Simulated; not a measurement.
# Magnetic state of Mn3ZnC from several starts

A self-consistent run ends on one state, which hangs on the start. Several orders of Mn3ZnC are therefore started and their energies compared.

Calculated with an electronic-structure code; PBEsol; plane-wave spin-polarised DFT, collinear, default PAW files, self-consistent single point.

## 1. Set-up

It takes space group Pm-3m (No. 221, cubic). The conventional cell has a = 3.876 Å, b = 3.876 Å, c = 3.876 Å, α = 90.00°, β = 90.00°, γ = 90.00°. Nearest to Mn lie 2 C at 1.94 Å and 8 Mn at 2.74 Å and 4 Zn at 2.74 Å. Zn has 12 Mn at 2.74 Å nearest. Nearest to C lie 6 Mn at 1.94 Å. Farther neighbours are not listed.

## 2. Run 1 (ferro +++)

The first start has every moment pointing the same way.

Input file input.yaml:

```yaml
crystal:
  lattice:
    - [3.875537, 0.0, 0.0]
    - [0.0, 3.875537, 0.0]
    - [0.0, 0.0, 3.875537]
  atoms:
    - { symbol: Mn, position: [0.0, 0.5, 0.5], spin: 3.5 }
    - { symbol: Mn, position: [0.5, 0.5, 0.0], spin: 3.5 }
    - { symbol: Mn, position: [0.5, 0.0, 0.5], spin: 3.5 }
    - { symbol: Zn, position: [0.0, 0.0, 0.0] }
    - { symbol: C, position: [0.5, 0.5, 0.5] }
magnetization:
  spin_polarized: true
kpoints:
  mp_grid: { grid: [10, 10, 10] }
hamiltonian:
  xc: pbesol
scf:
  occupations: { method: fermi_dirac, width: 0.15 }
  lower_state_search: "off"
checkpoint:
  write: ground.run
  compress: false
  write_wavefunctions: false
  write_every: 100000
```

The run is started by

```bash
> dft run input.yaml --threads 4 --pin off --max-ram 15360MiB --backend cpu --events-out ev --progress --plain --runs-dir out
```

Numbers of over 12 decimals in the logs are rounded to 6 here.

Log:

```text
band count auto-derived: 44 (N_el = 61.0; filled up to band 31; 43 by the electrons, moments and atoms)
Engine: dft, aarch64-unknown-linux-gnu
Pseudopotentials: kind: paw
Pseudopotential: Mn, paw, valence charge 15, recommended cutoff 420 eV (normal), Mn.paw
Pseudopotential: Zn, paw, valence charge 12, recommended cutoff 420 eV (normal), Zn.paw
Pseudopotential: C, paw, valence charge 4, recommended cutoff 420 eV (normal), C.paw
Functional definition: PBEsol
  exchange = pbesol_x
  correlation = pbesol_c
Crystal: 5 atoms, lattice volume = 58.210 Å³
Basis set: ecut = 420 eV, 1141 PW (Γ)
Bands: 44, of which v1, the nominal top of the filled ones, is band 31 counted from 1 (30 counted from 0)
Symmetry: 48 space group operations
Space group: Pm-3m (ITA 221), of the structure as read, at distance tolerance 3.9e-5 Å
Magnetic group: BNS 221.92 (UNI 1594), of the structure as read, at distance tolerance 3.9e-5 Å
k-points: 56 of 1000
Non-local potential: Mn, projectors of the file, l = 0: 3, l = 1: 2, l = 2: 3, l = 3: 1
Non-local potential: Zn, projectors of the file, l = 0: 2, l = 1: 2, l = 2: 3, l = 3: 1
Non-local potential: C, projectors of the file, l = 0: 2, l = 1: 2, l = 2: 1
PAW form: soft (Blöchl's): semilocal exchange-correlation on the pseudo side does not see the compensation charge
PAW frozen core: Mn, regenerated for the run's functional, and the local potential with it (the file was generated under x = pbe(κ = 0.804, μ = 0.219515), c = pbe(β = 0.066725))
PAW frozen core: Zn, regenerated for the run's functional, and the local potential with it (the file was generated under x = pbe(κ = 0.804, μ = 0.219515), c = pbe(β = 0.066725))
PAW frozen core: C, regenerated for the run's functional, and the local potential with it (the file was generated under x = pbe(κ = 0.804, μ = 0.219515), c = pbe(β = 0.066725))
PAW one-centre angular grid: Mn, 590 points (default); XC on 64 Gauss nodes
PAW one-centre angular grid: Zn, 590 points (default); XC on 64 Gauss nodes
PAW one-centre angular grid: C, 110 points (default); XC on 64 Gauss nodes
Initial density: superposition of atomic densities (chi_scale 0.1, normalization cell, long waves kept (reshape's long-wave potential 0.01 eV rms))
Starting moments: Σ|m| = 10.5 μB on 3 of 5 sites
Initial wavefunctions: pseudopotential atomic-orbital guess
Functional: x = pbesol(κ = 0.804, μ = 0.123457), c = pbesol(β = 0.046)
SCF iter   1: F=—  HF=-15135.010990 eV  |F-HF|=—  |Δ(HF+E_count)|=         —  Δρ=5.98e-2 (↑4.43e-2 ↓5.98e-2)  dr2=6.13e0  dr2_m=7.28e-1  M=8.372 μB ∫|m|=8.915 μB  β_m=0.30  ethr=3.10e-3  ⟨swp⟩=6.5  Hψ=17115  notcnv=0  defer=4
preconditioner: auto → Kerker (q_TF=auto, 2.750 Å⁻¹)  [metal: Δε(μ)=0.018 eV  Ē_g=8.826 eV  σ=0.150 eV  W_gap=0.03  n_scr=18 (ndim 8)  ℏωp=29.6 eV  f_vac=0.000  D(μ)=3.95/eV (n_scr^D=32)]
spin=Collinear: Kerker preconditioning applied to the charge; magnetization (m = ρ↑ − ρ↓) channel mixes plain (no charge-response kernel on spin).
SCF iter   2: F=—  HF=-15134.298701 eV  |F-HF|=—  |Δ(HF+E_count)|=   7.12e-1  Δρ=4.55e-2 (↑4.03e-2 ↓4.55e-2)  dr2=2.29e0  dr2_m=7.74e-1  M=8.146 μB ∫|m|=8.796 μB  β_m=0.30  ethr=3.10e-3  ⟨swp⟩=2.0  Hψ=8859  notcnv=0  defer=225
Mixer restart at iter 2: flushing history
spin-set hold released at iteration 2 (the charge has settled, or the pull on large starting moments outlasts its swing): the magnetisation degrees of freedom join the quasi-Newton model from the next iteration; the mixer history was flushed
SCF iter   3: F=—  HF=-15134.139421 eV  |F-HF|=—  |Δ(HF+E_count)|=   1.59e-1  Δρ=3.81e-2 (↑3.46e-2 ↓3.81e-2)  dr2=1.18e0  dr2_m=6.05e-1  M=7.847 μB ∫|m|=8.560 μB  β_m=0.52  ethr=3.10e-3  ⟨swp⟩=2.0  Hψ=6209  notcnv=0  defer=227
SCF iter   4: F=—  HF=-15134.054356 eV  |F-HF|=—  |Δ(HF+E_count)|=   8.51e-2  Δρ=1.69e-2 (↑1.69e-2 ↓1.31e-2)  dr2=9.11e-2  dr2_m=1.10e-1  M=7.072 μB ∫|m|=7.868 μB  β_m=0.76  ethr=1.94e-3  ⟨swp⟩=2.2  Hψ=6831  notcnv=0  defer=229
SCF iter   5: F=—  HF=-15134.077212 eV  |F-HF|=—  |Δ(HF+E_count)|=   2.29e-2  Δρ=5.72e-3 (↑2.85e-3 ↓5.72e-3)  dr2=2.20e-2  dr2_m=2.44e-3  M=6.683 μB ∫|m|=7.438 μB  β_m=0.70  ethr=1.49e-4  ⟨swp⟩=2.2  Hψ=9612  notcnv=0  defer=221
SCF iter   6: F=—  HF=-15134.072825 eV  |F-HF|=—  |Δ(HF+E_count)|=   4.39e-3  Δρ=4.39e-3 (↑4.39e-3 ↓1.64e-3)  dr2=4.53e-3  dr2_m=4.41e-3  M=6.629 μB ∫|m|=7.362 μB  β_m=0.79  ethr=3.61e-5  ⟨swp⟩=2.1  Hψ=8198  notcnv=0  defer=221
SCF iter   7: F=—  HF=-15134.073248 eV  |F-HF|=—  |Δ(HF+E_count)|=   4.23e-4  Δρ=1.08e-3 (↑9.75e-4 ↓1.08e-3)  dr2=2.78e-4  dr2_m=4.84e-4  M=6.564 μB ∫|m|=7.269 μB  β_m=0.89  ethr=7.42e-6  ⟨swp⟩=2.7  Hψ=7771  notcnv=0  defer=221
SCF iter   8: F=—  HF=-15134.073521 eV  |F-HF|=—  |Δ(HF+E_count)|=   2.72e-4  Δρ=7.85e-4 (↑7.85e-4 ↓4.40e-4)  dr2=1.18e-4  dr2_m=1.88e-4  M=6.540 μB ∫|m|=7.235 μB  β_m=0.95  ethr=4.55e-7  ⟨swp⟩=2.0  Hψ=6725  notcnv=0  defer=218
SCF iter   9: F=—  HF=-15134.073673 eV  |F-HF|=—  |Δ(HF+E_count)|=   1.53e-4  Δρ=4.23e-4 (↑3.27e-4 ↓4.23e-4)  dr2=1.81e-4  dr2_m=2.73e-6  M=6.520 μB ∫|m|=7.209 μB  β_m=0.72  ethr=1.94e-7  ⟨swp⟩=2.5  Hψ=9069  notcnv=0  defer=218
SCF iter  10: F=—  HF=-15134.073590 eV  |F-HF|=—  |Δ(HF+E_count)|=   8.32e-5  Δρ=2.07e-4 (↑2.07e-4 ↓5.76e-5)  dr2=2.90e-5  dr2_m=5.17e-6  M=6.513 μB ∫|m|=7.201 μB  β_m=0.79  ethr=1.94e-7  ⟨swp⟩=2.0  Hψ=7270  notcnv=0  defer=216
SCF iter  11: F=—  HF=-15134.073587 eV  |F-HF|=—  |Δ(HF+E_count)|=   3.34e-6  Δρ=4.92e-5 (↑4.92e-5 ↓2.82e-5)  dr2=3.04e-6  dr2_m=2.17e-7  M=6.511 μB ∫|m|=7.198 μB  β_m=0.89  ethr=4.75e-8  ⟨swp⟩=1.7  Hψ=5762  notcnv=0  defer=216
SCF iter  12: F=—  HF=-15134.073586 eV  |F-HF|=—  |Δ(HF+E_count)|=   3.36e-7  Δρ=1.73e-5 (↑1.73e-5 ↓9.14e-6)  dr2=2.07e-7  dr2_m=2.79e-8  M=6.510 μB ∫|m|=7.197 μB  β_m=0.95  ethr=4.99e-9  ⟨swp⟩=2.2  Hψ=5824  notcnv=0  defer=216
SCF iter  13: F=-15134.073586 eV  HF=-15134.073586 eV  |F-HF|=2.02e-9  |Δ(HF+E_count)|=   3.82e-8  Δρ=2.14e-6 (↑2.14e-6 ↓1.35e-6)  dr2=5.16e-9  dr2_m=4.78e-10  M=6.511 μB ∫|m|=7.197 μB  ethr=1.64e-10  ⟨swp⟩=3.0  Hψ=11074  notcnv=0
SCF 1 converged in 13 iterations: F = -15134.073586 eV  dr2 = 5.16e-9
  greatest PAW one-centre occupation: 1.001 electrons in one spin orbital (limit 2), on the Mn atom at site 0 (counted from 0), in its partial waves of l = 1
SCF converged after 13 iterations
Magnetization: 6.5105 μB (33.7553 up, 27.2447 down)
Absolute magnetization: 7.1971 μB (∫|ρ↑−ρ↓|, with the PAW one-centre terms)
Spin contamination: 0.1249 ħ² per cell (⟨S²⟩ above its minimum at these occupations)
Per-site moments (μB) at R_I (Å): [(1.950134, 0.79932950625), (1.950134, 0.79932950625), (1.950134, 0.79932950625), (-0.065322, 1.130423), (-0.156887, 0.79932950625)]
Free energy (F): -15134.073586 eV
Harris-Foulkes:  -15134.073586 eV  (|F-HF|=2.02e-9)
Internal energy: -15133.766216 eV  (E = F + TS)
E sigma→0 (E₀):  -15133.919901 eV
Entropy (-TS):   -0.307371 eV (-61.474 meV/atom)
Fermi energy:    15.005411 eV
--- Per-component energies (eV) ---
  E_band       = -576.615091
  E_kinetic    = 1138.661078
  E_local      = -7125.975776  (includes V_loc(G=0)·N_el)
  E_nonlocal   = 1366.068328
  E_hartree    = 2941.601322
  E_xc         = -524.809829
  E_vxc        = -550.823723  (∫ρ·V_xc dr)
  E_paw        = -5692.443241  (= ΣΔE_a)
  E_vpaw       = -1287.751297  (= ΣTr[D̂ρ^β])
  E_aug_tail   = -0.000334  (compensation charges beyond the density's cutoff)
  E_ewald      = -7238.195171
  E_core_change = 1.327406  (= ΣΔE_core)
  E_smearing   = -0.307371  (= −TS)
  E_closure    = 0.000000  (closes the sum)
  Σ components = -15134.073586   (vs F -15134.073586, Δ=0.00e0)
```

It took 5.1 s on 4 threads of Arm Neoverse V2, shared host; peak memory 0.5 GiB.

In the SCF lines HF is the Harris–Foulkes energy and dr2 the Hartree energy of the density residual, in eV; the loop may stop once dr2 is under the threshold and the program's other checks hold. Hψ counts applications of the Hamiltonian.

Site moment by atom:

```
atom  site moment (μB)
 Mn1              1.95
 Mn2              1.95
 Mn3              1.95
 Zn4             -0.07
  C5             -0.16
```

The run ends ferromagnetic, with moments up to 1.95 μB.

## 3. Order 2, typed as ferri ++−

Now an order with opposed moments, at the same cutoff and smearing.

input.yaml, as its differences from that of step 2:

```diff
@@ -8,3 +8,3 @@
     - { symbol: Mn, position: [0.5, 0.5, 0.0], spin: 3.5 }
-    - { symbol: Mn, position: [0.5, 0.0, 0.5], spin: 3.5 }
+    - { symbol: Mn, position: [0.5, 0.0, 0.5], spin: -3.5 }
     - { symbol: Zn, position: [0.0, 0.0, 0.0] }
```

Log:

```text
[...]
Crystal: 5 atoms, lattice volume = 58.210 Å³
Basis set: ecut = 420 eV, 1141 PW (Γ)
Bands: 44, of which v1, the nominal top of the filled ones, is band 31 counted from 1 (30 counted from 0)
Symmetry: 16 space group operations
[...]
k-points: 126 of 1000
[...]
Starting moments: Σ|m| = 10.5 μB on 3 of 5 sites
[...]
SCF iter   1: F=—  HF=-15135.032819 eV  |F-HF|=—  |Δ(HF+E_count)|=         —  Δρ=5.68e-2 (↑4.82e-2 ↓5.68e-2)  dr2=7.33e0  dr2_m=6.36e-1  M=2.799 μB ∫|m|=8.934 μB  β_m=0.30  ethr=3.10e-3  ⟨swp⟩=6.0  Hψ=38015  notcnv=0  defer=120
[...]
SCF iter  19: F=-15133.912931 eV  HF=-15133.912931 eV  |F-HF|=2.84e-9  |Δ(HF+E_count)|=   9.75e-9  Δρ=2.61e-6 (↑1.83e-6 ↓2.61e-6)  dr2=4.65e-9  dr2_m=1.30e-9  M=1.085 μB ∫|m|=6.150 μB  ethr=8.76e-11  ⟨swp⟩=1.2  Hψ=24724  notcnv=0
SCF 1 converged in 19 iterations: F = -15133.912931 eV  dr2 = 4.65e-9
[...]
SCF converged after 19 iterations
an eigenvalue changed by more than its tolerance at an iteration that met the thresholds in force, so the SCF went on 1 time: the last check found none over its tolerance
Magnetization: 1.0849 μB (31.0425 up, 29.9575 down)
Absolute magnetization: 6.1580 μB (∫|ρ↑−ρ↓|, with the PAW one-centre terms)
[...]
Per-site moments (μB) at R_I (Å): [(1.504133, 0.79932950625), (1.504133, 0.79932950625), (-2.006134, 0.79932950625), (-0.019727, 1.130423), (-0.029318, 0.79932950625)]
Free energy (F): -15133.912931 eV
[...]
Internal energy: -15133.531900 eV  (E = F + TS)
E sigma→0 (E₀):  -15133.722416 eV
Entropy (-TS):   -0.381031 eV (-76.206 meV/atom)
Fermi energy:    14.968886 eV
[...]
```

The job ended after 17 s (4 threads; peak memory 0.7 GiB; 66 s of CPU time).

Site moment by atom:

```
atom  site moment (μB)
 Mn1              1.50
 Mn2              1.50
 Mn3             -2.01
 Zn4             -0.02
  C5             -0.03
```

The run ends ferrimagnetic, with moments up to 2.01 μB, 32.1 meV an atom above the first run in free energy.

## 4. Order 3, typed as antiferro q=(0,0,1/2) +−+−+−

Wavevectors q are in fractions of the reciprocal vectors of the first cell as typed.

The cell is doubled to 10 atoms to hold this order.

input.yaml, the sections that differ from step 3:

```yaml
crystal:
  lattice:
    - [3.875537, 0.0, 0.0]
    - [0.0, 3.875537, 0.0]
    - [0.0, 0.0, 7.751074]
  atoms:
    - { symbol: Mn, position: [0.0, 0.5, 0.25], spin: 3.5 }
    - { symbol: Mn, position: [0.0, 0.5, 0.75], spin: -3.5 }
    - { symbol: Mn, position: [0.5, 0.5, 0.0], spin: 3.5 }
    - { symbol: Mn, position: [0.5, 0.5, 0.5], spin: -3.5 }
    - { symbol: Mn, position: [0.5, 0.0, 0.25], spin: 3.5 }
    - { symbol: Mn, position: [0.5, 0.0, 0.75], spin: -3.5 }
    - { symbol: Zn, position: [0.0, 0.0, 0.0] }
    - { symbol: Zn, position: [0.0, 0.0, 0.5] }
    - { symbol: C, position: [0.5, 0.5, 0.25] }
    - { symbol: C, position: [0.5, 0.5, 0.75] }
kpoints:
  mp_grid: { grid: [10, 10, 5] }
# magnetization, hamiltonian, scf, checkpoint: as in step 3
```

Log:

```text
[...]
Crystal: 10 atoms, lattice volume = 116.419 Å³
Basis set: ecut = 420 eV, 2281 PW (Γ)
Bands: 87, of which v1, the nominal top of the filled ones, is band 61 counted from 1 (60 counted from 0)
Symmetry: 8 space group operations
[...]
k-points: 63 of 500 (time reversal used)
[...]
Starting moments: Σ|m| = 21 μB on 6 of 10 sites
[...]
Free energy (F): -30267.941882 eV
[...]
Internal energy: -30267.200983 eV  (E = F + TS)
E sigma→0 (E₀):  -30267.571432 eV
Entropy (-TS):   -0.740899 eV (-74.090 meV/atom)
Fermi energy:    14.963671 eV
[...]
[key lines of the parts left out:]
SCF converged after 18 iterations
Magnetization: 0.0000 μB (61.0000 up, 61.0000 down)
```

Elapsed: 29 s, on 4 threads; peak memory 1 GiB; 1.9 min of CPU time.

Site moment by atom:

```
atom  site moment (μB)
 Mn1              1.82
 Mn2             -1.82
 Mn3              1.79
 Mn4             -1.79
 Mn5              1.82
 Mn6             -1.82
 Zn7             -0.02
 Zn8              0.02
  C9             -0.08
 C10              0.08
```

The run ends antiferromagnetic, with moments up to 1.82 μB, 20.5 meV an atom above the first run in free energy.

## 5. Start 4: antiferro q=(0,0,1/2) +−+−−+

A self-consistent run from these starting moments shows which magnetic state they lead to.

This order needs a doubled cell of 10 atoms.

input.yaml, as its differences from that of step 4:

```diff
@@ -10,4 +10,4 @@
     - { symbol: Mn, position: [0.5, 0.5, 0.5], spin: -3.5 }
-    - { symbol: Mn, position: [0.5, 0.0, 0.25], spin: 3.5 }
-    - { symbol: Mn, position: [0.5, 0.0, 0.75], spin: -3.5 }
+    - { symbol: Mn, position: [0.5, 0.0, 0.25], spin: -3.5 }
+    - { symbol: Mn, position: [0.5, 0.0, 0.75], spin: 3.5 }
     - { symbol: Zn, position: [0.0, 0.0, 0.0] }
```

Log:

```text
[...]
Crystal: 10 atoms, lattice volume = 116.419 Å³
Basis set: ecut = 420 eV, 2281 PW (Γ)
Bands: 87, of which v1, the nominal top of the filled ones, is band 61 counted from 1 (60 counted from 0)
Symmetry: 8 space group operations
[...]
k-points: 63 of 500 (time reversal used)
[...]
Starting moments: Σ|m| = 21 μB on 6 of 10 sites
[...]
Free energy (F): -30267.937466 eV
[...]
Internal energy: -30267.251904 eV  (E = F + TS)
E sigma→0 (E₀):  -30267.594685 eV
Entropy (-TS):   -0.685562 eV (-68.556 meV/atom)
Fermi energy:    14.994752 eV
[...]
[key lines of the parts left out:]
SCF converged after 17 iterations
Magnetization: 0.0000 μB (61.0000 up, 61.0000 down)
```

Run time: 28 s. Hardware: 4 threads; peak memory 1 GiB; 1.8 min of CPU time.

The run ends antiferromagnetic, with moments up to 1.98 μB, 21.0 meV an atom above the first run in free energy.

[end of part 1 of 2]

[Logs and program files are shortened in this print: banners, set-up blocks, solver, clock and traceback lines can be left out without a mark of their own.]

[Logs are printed without paths, hosts, clocks, repeated set-up lines and the standing remarks that a program may print on its own settings, such as how far it seeks lower states.]

[Hosts, paths, dates, database ids (printed as entryN), source tags and the programs' standing remarks are cut or masked in the printed files.]

[Where a cell is said to come from a database of computed structures, the database is the Materials Project.]
